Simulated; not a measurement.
# Quasiparticle gap of TlBr (Pm-3m), part 2 of 2

How far does one-shot GW move the PBE gap of TlBr (Pm-3m)?

PBE, then G0W0 on it, plane waves, PAW. Known limits of the many-body steps: finite bands, screening cutoff and k mesh; no spin-orbit coupling in G0W0; d shells not analysed.

So far. Step 2 (The PBE band structure): Over mesh and path the gap is 1.862 eV, direct, at k = (0.000, 0.500, 0.000). Step 3 (G0W0 on the 4×4×4 mesh): Over 4 of 10 irreducible mesh points the G0W0 gap is 2.981 eV, direct, at k = (0.000, 0.000, -0.500). The PBE gap of this run on the mesh is 1.855 eV. The two states that bound the G0W0 gap lie that far apart at the start, so the correction of the gap is 2.981 − 1.855 = +1.126 eV. The start of this run differs from the step before in mesh (6×6×6 and 4×4×4).

In doubt: masses and optical values from hybrid runs of this build are listed as unsure (in some of the runs), which bears on the screening that GW takes from such a start.

## 4. Spin-orbit coupling

This run has two-component orbitals with spin-orbit coupling.

This step: DFT, PBE with spin-orbit coupling, plane waves, PAW; PAW set soft_1.

Input file input.yaml:

```yaml
crystal:
  lattice:
    - [3.98, 0.0, 0.0]
    - [0.0, 3.98, 0.0]
    - [0.0, 0.0, 3.98]
  atoms:
    - { symbol: Tl, position: [0.0, 0.0, 0.0] }
    - { symbol: Br, position: [0.5, 0.5, 0.5] }
kpoints:
  mp_grid: { grid: [6, 6, 6] }
  band_path:
    path: [[0.0, 0.0, 0.0], [0.0, 0.5, 0.0], [0.5, 0.5, 0.0], [0.5, 0.5, 0.5]]
    npoints: 1
hamiltonian:
  xc: pbe
  pseudopotentials: { kind: paw_fr, paw: { folder: soft_1 } }
scf:
  occupations: { method: fixed }
  n_extra_bands: 8
magnetization:
  noncollinear: true
  spin_orbit: true
output:
  eigenvalues: true
```

Started as:

```sh
dft run input.yaml --threads 24 --pin off --max-ram 82944MiB --backend cuda --events-out ev --progress --plain --runs-dir out --devices 1 --max-vram 78GiB
```

Numbers of over 12 decimals in the logs are rounded to 6 here.

What it wrote:

```text
[...]
GPUs: using 1 of 1 available (devices: 1).
[...]
non-collinear run that drives no moment, with spin-orbit: no starting moment large enough to seed its density (crystal.atoms[].spin), no starting occupations that ask for one, no magnetisation constraint and no magnetic field, so the semilocal B_xc is pinned to zero
[...]
GPU FFT provider: cuFFT
GPU libraries: cuBLAS 13.8.1, cuFFT 12.4.0, cuSOLVER 12.3.2
[...]
Crystal: 2 atoms, lattice volume = 63.045 Å³
Basis set: ecut = 420 eV, 1237 PW (Γ)
Bands: 28, of which v1, the nominal top of the filled ones, is band 20 counted from 1 (19 counted from 0)
Symmetry: 48 space group operations + 48 with time reversal
[...]
k-points: 20 of 216
Projection manifold: j_resolved (fully-relativistic pseudo-atomic orbitals)
[...]
GPU buffer pool allocated for 19683 grid points (all kernels)
[...]
SCF iter   1: F=—  HF=-14267.722113 eV  |F-HF|=—  |Δ(HF+E_count)|=         —  Δρ=3.22e-2  dr2=1.26e0  dr2_m=0.00e0 (ungated)  ethr=3.10e-3  |M|=0.00e0 ∫|m|=0.00e0 μB  |m|>n=0.0e0 m-floor=0.0e0 τ_xc=0.0e0  β_m=0.30  ⟨swp⟩=4.8  Hψ=1154  notcnv=0  defer=78
[...]
spin=Noncollinear: Resta preconditioning applied to the charge; magnetization (m_x, m_y, m_z) channels mix plain (no charge-response kernel on spin).
SCF iter   2: F=—  HF=-14267.402392 eV  |F-HF|=—  |Δ(HF+E_count)|=   3.20e-1  Δρ=1.77e-2  dr2=3.88e-1  dr2_m=0.00e0 (ungated)  ethr=3.10e-3  |M|=0.00e0 ∫|m|=0.00e0 μB  |m|>n=0.0e0 m-floor=0.0e0 τ_xc=0.0e0  β_m=0.48  ⟨swp⟩=3.0  Hψ=563  notcnv=0  defer=78
[...]
SCF iter   7: F=-14267.261060 eV  HF=-14267.261060 eV  |F-HF|=2.16e-8  |Δ(HF+E_count)|=   2.41e-6  Δρ=6.01e-6  dr2=1.93e-8  dr2_m=0.00e0 (ungated)  ethr=5.00e-10  |M|=0.00e0 ∫|m|=0.00e0 μB  |m|>n=0.0e0 m-floor=0.0e0 τ_xc=0.0e0  ⟨swp⟩=9.6  Hψ=1601  notcnv=0
SCF 1 converged in 7 iterations: F = -14267.261060 eV  dr2 = 1.93e-8
[...]
SCF converged after 7 iterations
Magnetization: |M| = 0.0000 μB,  M = (+0.0000, +0.0000, +0.0000) μB
Absolute magnetization: 0.0000 μB (∫|m|)
  site 0: m = (+0.0000, +0.0000, +0.0000) μB, |m| = 0.0000 μB  (R = 1.42 Å)
  site 1: m = (+0.0000, +0.0000, +0.0000) μB, |m| = 0.0000 μB  (R = 1.42 Å)
Free energy (F): -14267.261060 eV
[...]
Internal energy: -14267.261060 eV  (E = F + TS)
E sigma→0 (E₀):  -14267.261060 eV
Fermi energy:    5.275762 eV
[...]
--- Band table (eV; the first three rows and the last of 20) ---
  k-point 0: bands = [... 16 lower, 4.0924, 4.0924, 4.0924, 4.0924, 10.9174, 10.9174, 12.2661, 12.2661, ... 4 higher]
  k-point 1: bands = [... 16 lower, 4.2075, 4.2075, 4.2270, 4.2270, 9.9478, 9.9478, 11.6624, 11.6624, ... 4 higher]
  k-point 2: bands = [... 16 lower, 4.4561, 4.4561, 4.7077, 4.7077, 8.0701, 8.0701, 10.7928, 10.7928, ... 4 higher]
  k-point 19: bands = [... 16 lower, 3.4266, 3.4266, 3.4266, 3.4266, 6.5261, 6.5261, 7.7164, 7.7164, ... 4 higher]
```

Run time: 2.9 s. Hardware: 1 × NVIDIA GB200 (shared by 2 runs) with 24 threads of Arm Neoverse V2, shared host; peak memory 1 GiB; 4.2 s of CPU time.

Numbers from this step:

```yaml
gap: 1.250 eV
valence_top_at: X
conduction_bottom_at: R
least_direct_gap: 1.652 eV
```

Over mesh and listed points the gap is 1.250 eV, from k = (0.000, 0.500, 0.000) to k = (0.500, 0.500, 0.500). The least direct gap found is 1.652 eV, at k = (0.000, 0.500, 0.000). PBE+SOC against PBE: 1.250 − 1.862 = −0.612 eV. Mesh, set of files and cutoff are the same, but the conduction bottom lies at another k point, so this need not be the shift of one pair of states. The spin-orbit run sees mesh and listed points alone, so its gap is an upper bound: the coupling can move an edge off these points, and the change over the zone, its sign included where it is small, is not known.

## 5. The runs together

Each gap is the least one over the points named; times are wall times on shared hosts, not benchmarks. A G0W0 time includes the run's own self-consistent start. Runs with listed points see these and the mesh alone, so an edge that moves elsewhere is missed. Rows marked * are further runs, not shown as steps, whose inputs differ from the G0W0 step on the same start in the columns given; solver thresholds can differ too. Symmetry makes (0.000, 0.500, 0.000) and (0.000, 0.000, -0.500) one point.

| level | mesh | files, cutoff | bands summed, screening | points | gap (eV) | valence top | conduction bottom | least direct gap (eV) | time |
| --- | --- | --- | --- | --- | --- | --- | --- | --- | --- |
| PBE | 6×6×6 | soft_1 PAW, 420 eV | - | mesh and path | 1.862 | (0.000, 0.500, 0.000) | (0.000, 0.500, 0.000) | 1.862 | 2.2 s |
| PBE+SOC | 6×6×6 | soft_1 PAW, 420 eV | - | mesh and listed points | 1.250 | (0.000, 0.500, 0.000) | (0.500, 0.500, 0.500) | 1.652 | 2.9 s |
| G0W0@PBE* | 4×4×4 | soft_1 PAW, 420 eV | 76, 60 eV | 4 of 10 irreducible mesh points | 2.636 | (0.000, 0.000, -0.500) | (0.000, 0.000, -0.500) | 2.636 | 2.8 s |
| G0W0@PBE* | 4×4×4 | soft_1 PAW, 420 eV | 198, 120 eV | 4 of 10 irreducible mesh points | 2.823 | (0.000, 0.000, -0.500) | (0.000, 0.000, -0.500) | 2.823 | 3.7 s |
| G0W0@PBE | 4×4×4 | soft_1 PAW, 420 eV | 414, 200 eV | 4 of 10 irreducible mesh points | 2.981 | (0.000, 0.000, -0.500) | (0.000, 0.000, -0.500) | 2.981 | 4.3 s |
| G0W0@PBE* | 4×4×4 | soft_1 PAW, 420 eV | 198, 120 eV, plasmon pole | 4 of 10 irreducible mesh points | 2.806 | (0.000, 0.000, -0.500) | (0.000, 0.000, -0.500) | 2.806 | 3.1 s |

## 6. Summary of results

```json
{
 "PBE gap over mesh and path": "1.862 eV, direct, at k = (0.000, 0.500, 0.000)",
 "G0W0@PBE gap over 4 of 10 irreducible mesh points": "2.981 eV, direct, at k = (0.000, 0.000, -0.500)",
 "PBE+SOC gap over mesh and listed points": "1.250 eV",
 "GW settings": "4×4×4 mesh, 404 empty bands, screening to 200 eV, PAW set soft_1 files",
 "known limits": "finite bands, screening cutoff and k mesh; no spin-orbit coupling in G0W0; d shells not analysed"
}
```

Over 4 of 10 irreducible mesh points the G0W0 gap is 2.981 eV, direct, at k = (0.000, 0.000, -0.500). The PBE gap of this run on the mesh is 1.855 eV. The two states that bound the G0W0 gap lie that far apart at the start, so the correction of the gap is 2.981 − 1.855 = +1.126 eV. The valence state moves by 4.213 − 5.257 = −1.044 eV and the conduction state by 7.194 − 7.112 = +0.082 eV, on the run's own scale; with 76 bands the edge states move by −0.442 and +0.338 eV, so the split between the edges depends on the bands and cutoff. Both edges that PBE shows over mesh and path lie at k points where levels were corrected. Levels at other points were not corrected, so a lower G0W0 gap elsewhere in the zone is not ruled out. From 76 bands and 60 eV to 414 bands and 200 eV the gap moves by 2.981 − 2.636 = +0.345 eV (rung by rung 2.636, 2.823, 2.981 eV); bands and screening cutoff rise together, so their parts are not told apart. A line in one over the bands through the two highest rungs gives 2.981 + (2.981 − 2.823) × 198 / (414 − 198) = 3.126 eV, and through the pair below 2.823 + (2.823 − 2.636) × 76 / (198 − 76) = 2.939 eV. The two differ by 0.187 eV, not under the 0.030 eV asked, so the law does not hold well over these rungs and the limit is not known. With the plasmon pole model in place of the contour deformation model and all else as in the G0W0@PBE row with 198 bands, the gap differs by 2.806 − 2.823 = −0.017 eV. G0W0 on other starts in this series, not shown as steps and not all at these settings: 3.218 eV on HSE06 (4×4×4, soft_1 PAW, 198 bands, 120 eV) and 3.418 eV on PBE0 (4×4×4, soft_1 PAW, 198 bands, 120 eV). PBE+SOC against PBE: 1.250 − 1.862 = −0.612 eV. Mesh, set of files and cutoff are the same, but the conduction bottom lies at another k point, so this need not be the shift of one pair of states. The spin-orbit run sees mesh and listed points alone, so its gap is an upper bound: the coupling can move an edge off these points, and the change over the zone, its sign included where it is small, is not known. What spin-orbit coupling does to the G0W0 levels was not computed, so no sum with the G0W0 gap is formed. The G0W0 runs are scalar-relativistic. One-shot GW is known to converge slowly in bands for compounds with shallow d shells. The cell holds Tl; the filling of the d shell and its place against the gap were not analysed here. No pair of G0W0 runs that differ in the mesh alone is shown (4×4×4 is a supercell whose nearest images lie 16 Å apart), so the error from the mesh is not known here. G0W0@PBE runs of this series with other atomic data on the same mesh, not shown as steps, give 2.802 eV (hard PAW, 680 eV, 207 bands, screening to 120 eV; the table's row with the same empty bands and screening cutoff has 2.823 eV); where bands and cutoffs differ too, the part of the files is not isolated.

[Paths, hosts, dates, memory and timing lines, banners, echoed tables and standing remarks are left out of the program output.]

[Logs are printed without paths, hosts, clocks, repeated set-up lines and the standing remarks that a program may print on its own settings, such as how far it seeks lower states.]

[Runs of the session that timed out or met a known fault of the program may be left out.]

[Cells called generated may have been cut or substituted from an entry of the Crystallography Open Database or the Materials Project.]

[Hosts, paths, dates, database ids (printed as entryN), source tags and the programs' standing remarks are cut or masked in the printed files.]

[Where an RPA ε∞ is given, it is that of the G0W0 mesh and is not shown converged in it. Names of k-points follow the symmetry that the program found, which can be lower than the space group named. Band edges on a path are those of the sampled points; other points can move an edge, and change direct to indirect where valleys lie close.]

[Hybrid gaps are those of their k-mesh and are not shown converged in it.]
